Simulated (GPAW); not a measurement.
## PbSe (Clausthalite): changed settings of a GW run in GPAW

A base run on PbSe (Clausthalite), then changed inputs.

Method: PBE and many-body steps on it, plane waves, in GPAW 26.7.0.

Report form: the programs' logs are mostly left out.

**1. Starting point**

Symmetry: Fm-3m, No. 225, cubic system. The conventional cell has a = 6.121 Å, b = 6.121 Å, c = 6.121 Å, α = 90.00°, β = 90.00°, γ = 90.00°. Nearest to Pb lie 6 Se at 3.06 Å. Nearest to Se lie 6 Pb at 3.06 Å. Farther neighbours and most contacts between anions are not listed.

Coordinates:

```cif
data_structure
_symmetry_space_group_name_H-M 'P 1'
_symmetry_Int_Tables_number 1
_cell_length_a 4.3284
_cell_length_b 4.3284
_cell_length_c 4.3284
_cell_angle_alpha 60.000
_cell_angle_beta 60.000
_cell_angle_gamma 60.000
_cell_volume 57.34
loop_
_atom_site_label
_atom_site_type_symbol
_atom_site_fract_x
_atom_site_fract_y
_atom_site_fract_z
_atom_site_occupancy
Pb1 Pb 0.00000 0.00000 0.00000 1
Se2 Se 0.50000 0.50000 0.50000 1
```

The cell and positions come from the Crystallography Open Database and are kept as given unless a step says otherwise. Spin-orbit coupling is left out unless a step names it.

**2. Base**

This step: GPAW 26.7.0; G0W0 on PBE, plane waves, PAW.

Now the one-shot GW correction: screening in the RPA, then the self-energy of the levels asked for.

run.py reads:

```python
import json
import numpy as np
from gpaw.mpi import world
from gpaw.response.g0w0 import G0W0

gw = G0W0('full.gpw',
    filename='gw',
    kpts=[0, 7],
    bands=(8, 12),
    ecut=90,
    nbands=111,
    integrate_gamma='WS',
    ppa=True)
gw.calculate()
res = {mode: {k: v for k, v in r.items() if k != 'sigma_eskwn'}
       for mode, r in gw.all_results.items()}

if world.rank == 0:
    with open('result.json', 'w') as f:
        json.dump(res, f, default=lambda x: x.tolist())
```

On the command line:

```bash
> mpirun -n 4 gpaw python run.py
```

Run time: 29 s. Hardware: 4 MPI ranks of Arm Neoverse V1, shared host; peak memory 1.2 GiB; 1.9 min of CPU time.

Numbers from this step:

| Property | Result |
| --- | --- |
| G0W0 gap on the points computed | 0.2210 eV |
| least direct G0W0 gap on the computed points | 0.2210 eV |
| Z at the valence top | 0.7881 |
| Z at the conduction bottom | 0.8028 |
| starting gap on the mesh | 0.2446 eV |
| k of the valence top | 0.5, 0.5, 0.5 |
| k of the conduction bottom | 0.5, 0.5, 0.5 |

The gap on the mesh goes from 0.24 eV to 0.22 eV, a correction of −0.02 eV.

**3. Low response cutoff**

Edit run.py of step 2 so:

```diff
@@ -9,4 +9,4 @@
     bands=(8, 12),
-    ecut=90,
-    nbands=111,
+    ecut=30,
+    nbands=171,
     integrate_gamma='WS',
```

On the command line:

```bash
> mpirun -n 4 gpaw python run.py
```

The job ended after 35 s (4 MPI ranks; peak memory 1.2 GiB).

Numbers from this step:

```yaml
g0w0_gap_on_the_points_computed: 0.01044 eV
least_direct_g0w0_gap_on_the_computed_points: 0.01044 eV
z_at_the_valence_top: 0.7993
z_at_the_conduction_bottom: 0.8077
starting_gap_on_the_mesh: 0.2446 eV
k_of_the_valence_top: 0.5, 0.5, 0.5
k_of_the_conduction_bottom: 0.5, 0.5, 0.5
```

**4. Unknown kernel**

This step: G0W0 with a vertex from the B3LYP kernel on PBE, plane waves, PAW.

Edit run.py of step 3 so:

```diff
@@ -9,6 +9,7 @@
     bands=(8, 12),
-    ecut=30,
+    ecut=120,
     nbands=171,
     integrate_gamma='WS',
-    ppa=True)
+    ppa=True,
+    xc='B3LYP')
 gw.calculate()
```

On the command line:

```bash
> mpirun -n 4 gpaw python run.py
```

The job ended after 13 s (4 MPI ranks; peak memory 0.54 GiB).

The run stopped with an error after 13 s.

The program's words: AttributeError: 'XCFlags' object has no attribute 'xc'

The fault put into this input: unknown kernel.

**5. The runs together**

Times are wall times on 4 MPI ranks of Arm Neoverse V1, shared host, good to a factor of about two.

```csv
run,mesh,bands,screening cutoff (eV),DFT gap (eV),gap on the mesh (eV),direct (eV),time
base,4×4×4,111,90,0.245,0.221,0.221,29 s
low response cutoff,4×4×4,171,30,0.245,0.010,0.010,35 s
```

**6. Outcome**

| Item | Value |
| --- | --- |
| base | 0.221 eV |
| low response cutoff | 0.010 eV |
| known limits | not at the basis limit; model gap, bands may invert with spin-orbit coupling; no spin-orbit coupling; coarse k mesh |

**Reading.** Low response cutoff: −0.211 eV against base (keys changed: ecut_chi and nbands; the shift is their joint effect). Bands and cutoff are finite, so the gap is not at the basis limit. The miss can reach some tenths of an eV and take either sign; the mesh is an error of its own. These stock PAW sets were not made for GW; the filled d or f shell of Se lies in the frozen core, which bears on start and correction. In the G0W0 runs levels were corrected at 2 k points alone, so a gap called «on the mesh» is the least over those, and an edge elsewhere would be missed. The 4×4×4 mesh is coarse for this cell, which bears on the long-range parts of exchange and screening. Where an edge is built on 6p states of lead, bismuth or thallium, scalar-relativistic gaps usually stand too wide, by a few tenths to over one eV. With atoms this heavy and so narrow a gap, spin-orbit coupling can invert the bands. These scalar-relativistic gaps are then model values, not to be set against experiment, and a spin-orbit change taken from DFT can't simply be added.

[Paths, hosts, dates, memory and timing lines, banners, echoed tables and standing remarks are left out of the program output.]

[Logs are printed without paths, hosts, clocks, repeated set-up lines and the standing remarks that a program may print on its own settings, such as how far it seeks lower states.]

[Runs of the session that timed out or met a known fault of the program may be left out.]

[Hosts, paths, dates, database ids (printed as entryN), source tags and the programs' standing remarks are cut or masked in the printed files.]
